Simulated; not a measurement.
# The substitutional impurity Fe_Si in SiC (F-43m) at charge 0, part 2 of 2

Aim: the structure, spin and electronic states of Fe_Si in SiC (F-43m) with charge 0. The model is a cell of 54 host atoms with 1 Si taken out and 1 Fe put in.

Plane-wave PAW DFT, r2SCAN; relaxation and single points of a defect supercell.

So far: The structure; Relaxing the atoms, r2SCAN.

### 3. Levels and charges at this geometry

Level of this step: plane-wave PAW DFT, r2SCAN; single point of a neutral defect supercell on the structure relaxed with r2SCAN; PAW set soft_1.

This run also reports how far each state near the gap is spread, and the spin density at the nuclei.

Input file q0_M2.point/input.yaml:

```yaml
crystal:
  checkpoint: "../q0_M2.relax.run"
  host: checkpoint
basis:
  ecutwfc: 500
  xc_grid: 2
hamiltonian:
  xc: r2scan
  pseudopotentials: { kind: paw, paw: { folder: soft_1 } }
kpoints:
  mp_grid: { grid: [2, 2, 2], shift: [0.5, 0.5, 0.5] }
magnetization:
  spin_polarized: true
  initial_magnetization: 2
  spin_locking: { lock_magnetization: hard }
scf:
  occupations: { method: fixed }
  max_iter: 80
output:
  forces: true
  eigenvalues: true
  charged_corrections:
    epsilon: 7.06
    static_epsilon: 10.43
    defect_position: [0.333333, 0.666667, 0.666667]
  eigenstates: { localisation: true }
  populations: true
  efg: {}
  band_densities: [{ bands: [v1, v1] }, { bands: [c1, c1] }]
  write_density: true
  write_potential: true
  volumetric_format: npy
checkpoint:
  read: "../q0_M2.relax.run"
  write: "../q0_M2.point.run"
  compress: false
  write_wavefunctions: false
  write_every: 100000
```

Command:

```
> dft run input.yaml --threads 4 --pin off --max-ram 7536MiB --backend cpu --events-out ev --progress --plain --runs-dir out
```

Numbers of over 12 decimals in the logs are rounded to 6 here.

The program printed:

```text
[...]
crystal.checkpoint: the structure is that of <dir>, a `relax` run, at its step 5: its result, under r2scan at a charge of 0 e; 54 atoms read, 0 with a starting moment; crystal.structure_sha256 for this input is
[...]
Crystal: 54 atoms, lattice volume = 558.142 Å³
Basis set: ecut = 500 eV, 14163 PW (Γ), exchange–correlation on 144×144×144 points (8 copies of the dense FFT grid, shifted against one another)
Bands: 169, of which v1, the nominal top of the filled ones, is band 114 counted from 1 (113 counted from 0)
Symmetry: 1 space group operations
[...]
k-points: 4 of 8 (time reversal used)
[...]
Stability of the state it starts from, as read at its close in the collinear treatment: not read, because the mixer in use, unlike msr1, does not test its closes by its own steps (another_mixer); its run was given moments
Starting moments: Σ|m| = 2 μB on 54 of 54 sites; this step starts from the density that it was given
[...]
SCF iter   1: F=—  HF=-27908.694609 eV  |F-HF|=—  |Δ(HF+E_count)|=         —  Δρ=1.81e-6 (↑1.37e-6 ↓1.81e-6)  dr2=2.39e-8  dr2_τ=2.30e-10  dr2_m=1.04e-9  M=2.000 μB ∫|m|=2.783 μB  β_m=1.20  ethr=5.51e-11  ⟨swp⟩=3.0  Hψ=3194  notcnv=0
[...]
SCF iter   2: F=-27908.694609 eV  HF=-27908.694609 eV  |F-HF|=4.83e-8  |Δ(HF+E_count)|=   2.69e-8  Δρ=1.58e-6 (↑1.11e-6 ↓1.58e-6)  dr2=1.62e-8  dr2_τ=1.63e-10  dr2_m=7.94e-10  M=2.000 μB ∫|m|=2.783 μB  ethr=1.05e-11  ⟨swp⟩=7.2  Hψ=6246  notcnv=0
SCF 1 converged in 2 iterations: F = -27908.694609 eV  dr2 = 1.62e-8
[...]
this state was not tested for a lower state beside it, because the mixer in use, unlike msr1, does not test its closes by its own steps (another_mixer; see scf.mixing.algorithm and scf.lower_state_search)
SCF converged after 2 iterations
Magnetization: 2.0000 μB (115.0000 up, 113.0000 down)
Absolute magnetization: 2.7871 μB (∫|ρ↑−ρ↓|, with the PAW one-centre terms)
[...]
Per-site moments (μB) at R_I (Å): [(0.000176391, 0.777861), (-0.00031487, 0.777813), (0.000241571, 0.778124), [... 51 left out ...]
Free energy (F): -27908.694609 eV
[...]
Internal energy: -27908.694609 eV  (E = F + TS)
E sigma→0 (E₀):  -27908.694609 eV
Fermi energy:    10.704523 (↑ 10.704523, ↓ 10.475741) eV
[...]
--- Forces (eV/Å), atoms counted from 1 ---
  atom   1  Si     0.00070295    -0.00115400    -0.00068861
  atom   2  C     -0.00070932    -0.00050603     0.00010737
  [... 10 atoms left out ...]
  atom  13  Si     0.00223689     0.00038870    -0.00239737
  [... 3 atoms left out ...]
  atom  17  Si    -0.00556248    -0.00384006    -0.00437457
  atom  18  C     -0.00227007     0.01051752     0.00665840
  [... 4 atoms left out ...]
  atom  23  Si    -0.00138059     0.00389425     0.00118242
  [... 5 atoms left out ...]
  atom  29  Si     0.00014017    -0.00111077    -0.00059621
  atom  30  C     -0.00252174     0.00070539     0.00368404
  [... 3 atoms left out ...]
  atom  34  C     -0.00252394     0.00095272     0.00697122
  atom  35  Fe     0.00592577    -0.00699495    -0.01945276
  atom  36  C      0.00061685    -0.00058980     0.00562170
  [... 14 atoms left out ...]
  atom  51  Si     0.00114880    -0.00026804    -0.00128312
  [... 3 atoms left out ...]
  max |Σ_I F_I| component: 3.86e-3 eV/Å
--- PAW observables at the nuclei: V_zz in 10²¹ V/m², potentials from the cell's mean, atoms counted from 1 ---
  [... 24 lines on atoms farther from the defect left out ...]
  atom  13  Si V_zz =    +0.664588   η = 0.2578   by run symmetry: allowed
            electrostatic potential = -1361.546680 V   contact ρ = 12850.859580 e/Å³   contact ρ_s (e/Å³): all electrons +0.317349, valence +0.309072
  [... 6 lines on atoms farther from the defect left out ...]
  atom  17  Si V_zz =    +0.410566   η = 0.6771   by run symmetry: allowed
[...]
atom  18  C  V_zz =    +0.731693   η = 0.2636   by run symmetry: allowed
[...]
atom  23  Si V_zz =    +0.579098   η = 0.0384   by run symmetry: allowed
[...]
atom  29  Si V_zz =    +0.600827   η = 0.0467   by run symmetry: allowed
[...]
atom  30  C  V_zz =    +0.676172   η = 0.4347   by run symmetry: allowed
[...]
atom  34  C  V_zz =    +0.719062   η = 0.2656   by run symmetry: allowed
[...]
atom  35  Fe V_zz =   +14.779816   η = 0.0598   by run symmetry: allowed
[...]
atom  36  C  V_zz =    +0.892340   η = 0.2324   by run symmetry: allowed
[...]
atom  51  Si V_zz =    +0.667384   η = 0.2498   by run symmetry: allowed
[...]
--- Band table (eV; the first three rows and the last of 8) ---
[...]
[... further k-points left out ...]
--- Löwdin populations: 54 sites ---
  site symbol       q [e]    m [muB]
     0     Si      2.9453     0.0003
     1      C      4.9701    -0.0005
  [... 10 atoms left out ...]
    12     Si      2.9622     0.0253
  [... 3 atoms left out ...]
    16     Si      2.9649     0.0109
    17      C      4.9302    -0.0756
  [... 4 atoms left out ...]
    22     Si      2.9587     0.0198
  [... 5 atoms left out ...]
    28     Si      2.9607     0.0199
    29      C      4.9336    -0.0702
  [... 3 atoms left out ...]
    33      C      4.9302    -0.0747
    34     Fe     14.9857     2.1043
    35      C      4.9207    -0.0748
  [... 14 atoms left out ...]
    50     Si      2.9623     0.0254
  [... 3 atoms left out ...]
  spilling = 0.009713 (of n_electrons = 228.000000)
--- Band densities, each state counted as filled ---
  window                                       electrons  max residual (eV)  cut levels
  bands: [v1, v1]                    1.000000 + 1.000000             4.2e-5           0
  bands: [c1, c1]                    1.000000 + 1.000000             5.7e-5           0
```

Wall time 59 s (4 threads of Arm Neoverse V1, shared host); peak memory 2.8 GiB.

States next to the filling edge at the first k-point, on the run's own zero (eigenstates.tsv). The participation number counts the atoms that a state is spread over, of 54; bands count from 0.

| spin | band | energy (eV) | occupation | participation | largest share on | share |
| --- | --- | --- | --- | --- | --- | --- |
| down | 107 | 8.672 | 1.00 | 38.8 | C38 | 0.05 |
| down | 108 | 8.758 | 1.00 | 40.5 | C54 | 0.04 |
| down | 109 | 8.784 | 1.00 | 40.7 | C24 | 0.05 |
| down | 110 | 9.249 | 1.00 | 35.8 | C38 | 0.04 |
| down | 111 | 9.263 | 1.00 | 36.6 | C38 | 0.04 |
| down | 112 | 10.327 | 1.00 | 1.9 | Fe35 | 0.73 |
| down | 113 | 11.191 | 0.00 | 1.8 | Fe35 | 0.75 |
| down | 114 | 11.660 | 0.00 | 4.9 | Fe35 | 0.43 |
| down | 115 | 11.890 | 0.00 | 5.9 | Fe35 | 0.38 |
| down | 116 | 12.164 | 0.00 | 12.0 | Fe35 | 0.26 |
| down | 117 | 12.539 | 0.00 | 44.7 | Fe35 | 0.06 |
| up | 109 | 8.717 | 1.00 | 38.3 | C54 | 0.05 |
| up | 110 | 8.854 | 1.00 | 31.0 | Fe35 | 0.07 |
| up | 111 | 9.219 | 1.00 | 35.2 | C38 | 0.05 |
| up | 112 | 9.224 | 1.00 | 34.1 | C38 | 0.05 |
| up | 113 | 9.313 | 1.00 | 4.0 | Fe35 | 0.49 |
| up | 114 | 10.704 | 1.00 | 5.7 | Fe35 | 0.34 |
| up | 115 | 11.049 | 0.00 | 6.4 | Fe35 | 0.30 |
| up | 116 | 11.050 | 0.00 | 6.4 | Fe35 | 0.30 |
| up | 117 | 12.467 | 0.00 | 48.5 | Si49 | 0.03 |
| up | 118 | 12.474 | 0.00 | 48.5 | Si9 | 0.03 |
| up | 119 | 12.481 | 0.00 | 48.2 | Si9 | 0.03 |

Under r2SCAN at the first k-point of a 2×2×2 shifted mesh, the highest filled state is spin up, spread over 6 of 54 atoms, and the lowest empty one, 0.34 eV above it, is spin up, spread over 6 of 54 atoms.

Valence electrons by atom (Löwdin), nearest atoms first, with the excess over far atoms of the same element, which can also hold differences between inequivalent host sites (the log counts sites from 0):

| atom | distance from the centre (Å) | electrons | excess |
| --- | --- | --- | --- |
| Fe35 | 0.01 | 14.986 | - |
| C18 | 1.93 | 4.930 | -0.035 |
| C36 | 1.94 | 4.921 | -0.044 |
| C30 | 1.94 | 4.934 | -0.031 |
| C34 | 1.94 | 4.930 | -0.035 |
| Si13 | 3.07 | 2.962 | 0.016 |
| Si29 | 3.07 | 2.961 | 0.014 |
| Si23 | 3.08 | 2.959 | 0.012 |

The largest moments in the atoms' spheres: Fe35 1.85, C18 -0.05, C34 -0.05, C30 -0.05, C36 -0.05, C42 -0.01 μB.

Contact couplings A = (2/3) μ0 ge μB gN μN ρs / (2S h), for each element's most abundant magnetic isotope:

| atom | isotope | distance from the centre (Å) | contact spin density (e/Å³) | A (MHz) |
| --- | --- | --- | --- | --- |
| Si51 | 29Si | 3.08 | 0.319 | -21.0 |
| Si13 | 29Si | 3.07 | 0.317 | -20.9 |
| Si29 | 29Si | 3.07 | 0.268 | -17.6 |
| Si23 | 29Si | 3.08 | 0.265 | -17.4 |
| C50 | 13C | 4.74 | 0.128 | 10.7 |
| Si21 | 29Si | 3.09 | 0.155 | -10.2 |
| C36 | 13C | 1.94 | -0.122 | -10.1 |
| Si5 | 29Si | 3.08 | 0.152 | -10.0 |
| Si25 | 29Si | 3.08 | 0.147 | -9.7 |
| Si47 | 29Si | 3.09 | 0.146 | -9.6 |

Spin density in the ac plane at fractional y = 0.667, through the centre, with atoms of Si and Fe within 0.45 Å of it.

Values in e/Å³, 13 rows by 16 columns, each cell a mean:
```
0.0 0.0 0.0 0.0 0.0 0.0 0.0 0.0 0.0 0.0 0.0 0.0 0.0 0.0 0.0 0.0
0.0 0.0 0.0 0.0 0.0 0.0 0.0 0.0 0.0 0.0 0.0 0.0 0.0 0.0 0.0 0.0
0.0 0.0 0.0 0.0 0.1 0.0 0.0 0.0 0.0 0.0 0.0 0.0 0.0 0.0 0.0 0.0
0.0 0.0 0.0 0.0 0.8 1.3 0.2 0.0 0.0 0.0 0.0 0.0 0.0 0.0 0.0 0.0
0.0 0.0 0.0 0.0 0.6 2.5 1.0 0.1 0.0 0.0 0.0 0.0 0.0 0.0 0.0 0.0
0.0 0.0 0.0 0.0 0.0 0.1 0.2 0.1 0.0 0.0 0.0 0.0 0.0 0.0 0.0 0.0
0.0 0.0 0.0 0.0 0.0 0.0 0.0 0.0 0.0 0.0 0.0 0.0 0.0 0.0 0.0 0.0
0.0 0.0 0.0 0.0 0.0 0.0 0.0 0.0 0.0 0.0 0.0 0.0 0.0 0.0 0.0 0.0
0.0 0.0 0.0 0.0 0.0 0.0 0.0 0.0 0.0 0.0 0.0 0.0 0.0 0.0 0.0 0.0
0.0 0.0 0.0 0.0 0.0 0.0 0.0 0.0 0.0 0.0 0.0 0.0 0.0 0.0 0.0 0.0
0.0 0.0 0.0 0.0 0.0 0.0 0.0 0.0 0.0 0.0 0.0 0.0 0.0 0.0 0.0 0.0
0.0 0.0 0.0 0.0 0.0 0.0 0.0 0.0 0.0 0.0 0.0 0.0 0.0 0.0 0.0 0.0
0.0 0.0 0.0 0.0 0.0 0.0 0.0 0.0 0.0 0.0 0.0 0.0 0.0 0.0 0.0 0.0
```
Columns run along a (9.2 Å), rows up along c (9.2 Å). Atoms in or near the plane, at fractional coordinates: Si at (0.00, 0.00), Si at (0.00, 0.33), Si at (0.00, 0.67), Si at (0.33, 0.00), Si at (0.33, 0.33), Fe at (0.33, 0.67), Si at (0.67, 0.00), Si at (0.67, 0.33), Si at (0.67, 0.67).

Valence density in the ac plane at fractional y = 0.667, through the centre, with atoms of Si and Fe within 0.45 Å of it. It is the smooth field of the valence electrons, not physical close to the nuclei.

Values in e/Å³, 13 rows by 16 columns, each cell a mean:
```
 0  0  0  0  0  0  0  0  0  0  0  0  0  0  0  0
 1  1  0  0  0  0  1  0  0  0  0  1  1  0  0  0
 1  1  1  0  0  0  1  1  1  0  0  1  1  1  0  0
 0  1  1  1  5  9  2  1  1  0  0  1  1  1  1  0
 0  0  0  0  4 18  8  0  0  0  0  0  0  0  0  0
 0  1  0  0  0  1  1  0  0  0  0  1  0  0  0  0
 1  1  1  0  0  0  1  1  0  0  0  1  1  0  0  0
 1  1  1  1  0  0  1  1  1  0  0  1  1  1  1  0
 0  0  0  0  0  0  0  0  0  0  0  0  0  0  0  0
 0  0  0  0  0  0  0  0  0  0  0  0  0  0  0  0
 1  1  0  0  0  0  1  1  0  0  0  1  1  0  0  0
 1  1  1  1  0  0  1  1  1  0  0  1  1  1  0  0
 0  1  1  1  0  0  1  1  1  0  0  0  1  1  1  0
```
Columns run along a (9.2 Å), rows up along c (9.2 Å). Atoms in or near the plane, at fractional coordinates: Si at (0.00, 0.00), Si at (0.00, 0.33), Si at (0.00, 0.67), Si at (0.33, 0.00), Si at (0.33, 0.33), Fe at (0.33, 0.67), Si at (0.67, 0.00), Si at (0.67, 0.33), Si at (0.67, 0.67).

Electrostatic potential energy in the ac plane at fractional y = 0.667, through the centre, with atoms of Si and Fe within 0.45 Å of it. With pseudopotentials it is smooth inside the atoms' cores, unlike the true potential.

Values in eV, 13 rows by 16 columns, each cell a mean:
```
-17 -18   7  10  -5 -16 -21   2  10   2 -16 -20  -8  10   8 -12
  2   1   9  11  10   5   0   6  11  11   7   1   4  10  11   9
  7   0   5   8   3   6   3  -1   7   4   5   5  -3   6   6   3
-15   0   5   2 -24 -24  -7   4   5 -15 -19 -11   2   5  -6 -21
-12 -16   8   8 -16 -27 -24   3  10  -5 -14 -17  -6  10   3 -17
 -8  -6   8  11   8  -5 -10   5  11  10   1 -10  -1  10  11   5
  8   1   7   9   8   9   5   6  10   8   9   6   2   9   9   8
 -8   0   1   2 -16 -12   0   0   5 -11 -16  -3  -1   3  -3 -18
-10 -11   8   5 -18  -7 -17   5   8 -11 -11 -17  -2   9  -1 -18
-17 -13   7  11   2 -14 -17   2  11   7  -9 -18  -5   9  10  -4
  7   4   9  11  10   9   4   7  11  10  10   6   5  10  10  10
  1  -2   0   4  -7  -3   1  -3   6  -3  -6   3  -4   4   2  -8
-14  -5   7   3 -21 -11 -12   5   7 -15 -14 -15   2   7  -5 -20
```
Columns run along a (9.2 Å; values clipped at the 3rd and 97th percentile), rows up along c (9.2 Å). Atoms in or near the plane, at fractional coordinates: Si at (0.00, 0.00), Si at (0.00, 0.33), Si at (0.00, 0.67), Si at (0.33, 0.00), Si at (0.33, 0.33), Fe at (0.33, 0.67), Si at (0.67, 0.00), Si at (0.67, 0.33), Si at (0.67, 0.67).

From the caveats of place-levels on the r2SCAN run of this state at a 2×2×2 shifted mesh, each cut to its opening words:

- charge 0 (2 μB): flagged: stability check not made

### 4. Results

```yaml
charge: 0
total_moment: 2.00 μB, locked in the input
energy_over_the_lowest_state_of_this_charge_uncorrected: 0.32 eV
energy_gained_in_the_first_finished_relaxation_of_this_state_as_set_up: 1.86 eV, from the randomly displaced start
largest_displacement_from_the_ideal_sites: 0.06 Å
neighbours_of_fe35: C 1.94, C 1.94, C 1.94, C 1.94, Si 3.07, Si 3.07, Si 3.08, Si 3.08, Si 3.08, Si 3.08, Si 3.08, Si 3.08, Si 3.08, Si 3.09 Å
move_of_fe35_off_its_site: 0.01 Å
highest_filled_state_at_the_first_k_point: spin up, spread over 6 of 54 atoms
lowest_empty_state_at_the_first_k_point: 0.34 eV above it, spin up, spread over 6 of 54 atoms
largest_moment_in_an_atom_s_sphere: 1.85 μB on Fe35
largest_contact_hyperfine_coupling: -21 MHz (29Si, Si51)
```

What this shows: At charge 0 the cell relaxes by 1.86 eV from its start (a figure that depends in part on that start) in its first finished relaxation; after the last one (r2SCAN) atoms stand up to 0.06 Å from the ideal sites; at the first k-point the highest filled state is spread over 6 of 54 atoms and the lowest empty one lies 0.34 eV above it. place-levels (r2SCAN) holds charge 0 at 0 μB (lowest) and 2 μB (0.32 eV over the lowest), and puts (+1/0) at 0.51 eV and (0/−1) at 1.87 eV (with band filling) above the valence top, with a gap of 1.71 eV. Another run of this charge, with another spin or start, lies 0.32 eV lower under r2SCAN at a 2×2×2 shifted mesh, so this is not the ground state. The energy fell by 1.857 eV from the randomly displaced start; against the sites as typed, C30 ends farthest off, by 0.06 Å, once the mean shift is taken out. Keep in mind: r2SCAN makes the gap too small and tends to spread out bound carriers.

[Logs are printed without paths, hosts, clocks, repeated set-up lines and the standing remarks that a program may print on its own settings, such as how far it seeks lower states.]

[Hosts, paths, dates, database ids (printed as entryN), source tags and the programs' standing remarks are cut or masked in the printed files.]

[A defect's name tells the site on which it was built; relaxed atoms can leave that site.]

[For some hosts the program warned that the k-mesh of the response run may be too coarse for force constants and the static dielectric constant; such warnings are not shown here.]
